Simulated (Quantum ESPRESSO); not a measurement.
# KI: pressure against volume, fitted and tested on a withheld row

System: KI, 1 K and 1 I in the cell, space group Fm-3m. From the study “Grüneisen parameters and expansion of KI (Fm-3m)”.

Method: DFT PBE+D3(BJ), scalar-relativistic, plane waves, GBRV ultrasoft pseudopotentials (Quantum ESPRESSO 7.5). Settings shared by all rows: cutoff 40 Ry, 8×8×8 k-mesh, fixed occupations, SCF threshold 1.00e-12 Ry. The fitted bulk modulus rises from 12.9 to 17.6 GPa between 100 and 450 K while the crystal expands, which a sound fit does not give, so modulus and expansion are not to be trusted. The printed pressures lie 0.46 GPa below −dE/dV of the same runs on average, in a series that spans 1.3 GPa: energy and stress disagree, as they do when the basis is incomplete, so the pressures are not converged, and volume, bulk modulus and expansion from the fit are rough. The supercell is 8.2 Å across at its narrowest and was not tested against a larger one: only its own wavevectors are exact, and acoustic branches between them, with the entropy at low temperature, can be off.

Each row is one run; the cell is scaled evenly and the fractional positions agree within 0.0002.

The table, with one value held back (times on 4 MPI ranks of Intel Xeon Platinum 8259CL at 2.50GHz (Skylake/Cascade Lake), shared host):

| volume (Å³/atom) | pressure (GPa) | time |
| --- | --- | --- |
| 41.042 | 0.176 | 14 s |
| 41.88 | -0.129 | 17 s |
| 42.717 | -0.397 | 15 s |
| 43.555 | ? | 15 s |
| 44.393 | -0.852 | 16 s |
| 45.44 | -1.088 | 15 s |

**Question.** Choose a law, fit it, and give the withheld pressure (volume = 43.555 Å³/atom).

**Law.** The bulk modulus is B = −dP/d ln V, and it changes with volume, so the pressure is fitted as a parabola in u = ln(V/43.555). In symbols, P = c0 + c1 u + c2 u², with pressure in GPa.

**Fit.** Least squares on 5 rows gives c0 = -0.63917, c1 = -11.8669 and c2 = 30.7188.

| volume (Å³/atom) | u | computed | fit | computed − fit |
| --- | --- | --- | --- | --- |
| 41.042 | -0.059429 | 0.176 | 0.1746 | 0.0014 |
| 41.88 | -0.039216 | -0.129 | -0.1266 | -0.0024 |
| 42.717 | -0.019428 | -0.397 | -0.3970 | 0.0000 |
| 44.393 | 0.019057 | -0.852 | -0.8542 | 0.0022 |
| 45.44 | 0.042368 | -1.088 | -1.0868 | -0.0012 |

At V = 43.555, where u = 0, the slope gives B = −dP/d ln V = 11.9 GPa. The fit crosses zero pressure at u = -0.0479, V = 41.52 Å³/atom.

**Prediction.** At volume = 43.555 Å³/atom, u = 0, so the law predicts -0.6392 GPa. The computed value is -0.638 GPa, 0.0012 above the prediction (0.2 % of it). The row lies between fitted rows, so this is an interpolation. The miss is smaller than the rms residual of the fit, 0.0017.

[Hosts, paths, dates, database ids (printed as entryN), source tags and the programs' standing remarks are cut or masked in the printed files.]

[A step with changed settings may run another functional than the one named; its input shows which.]
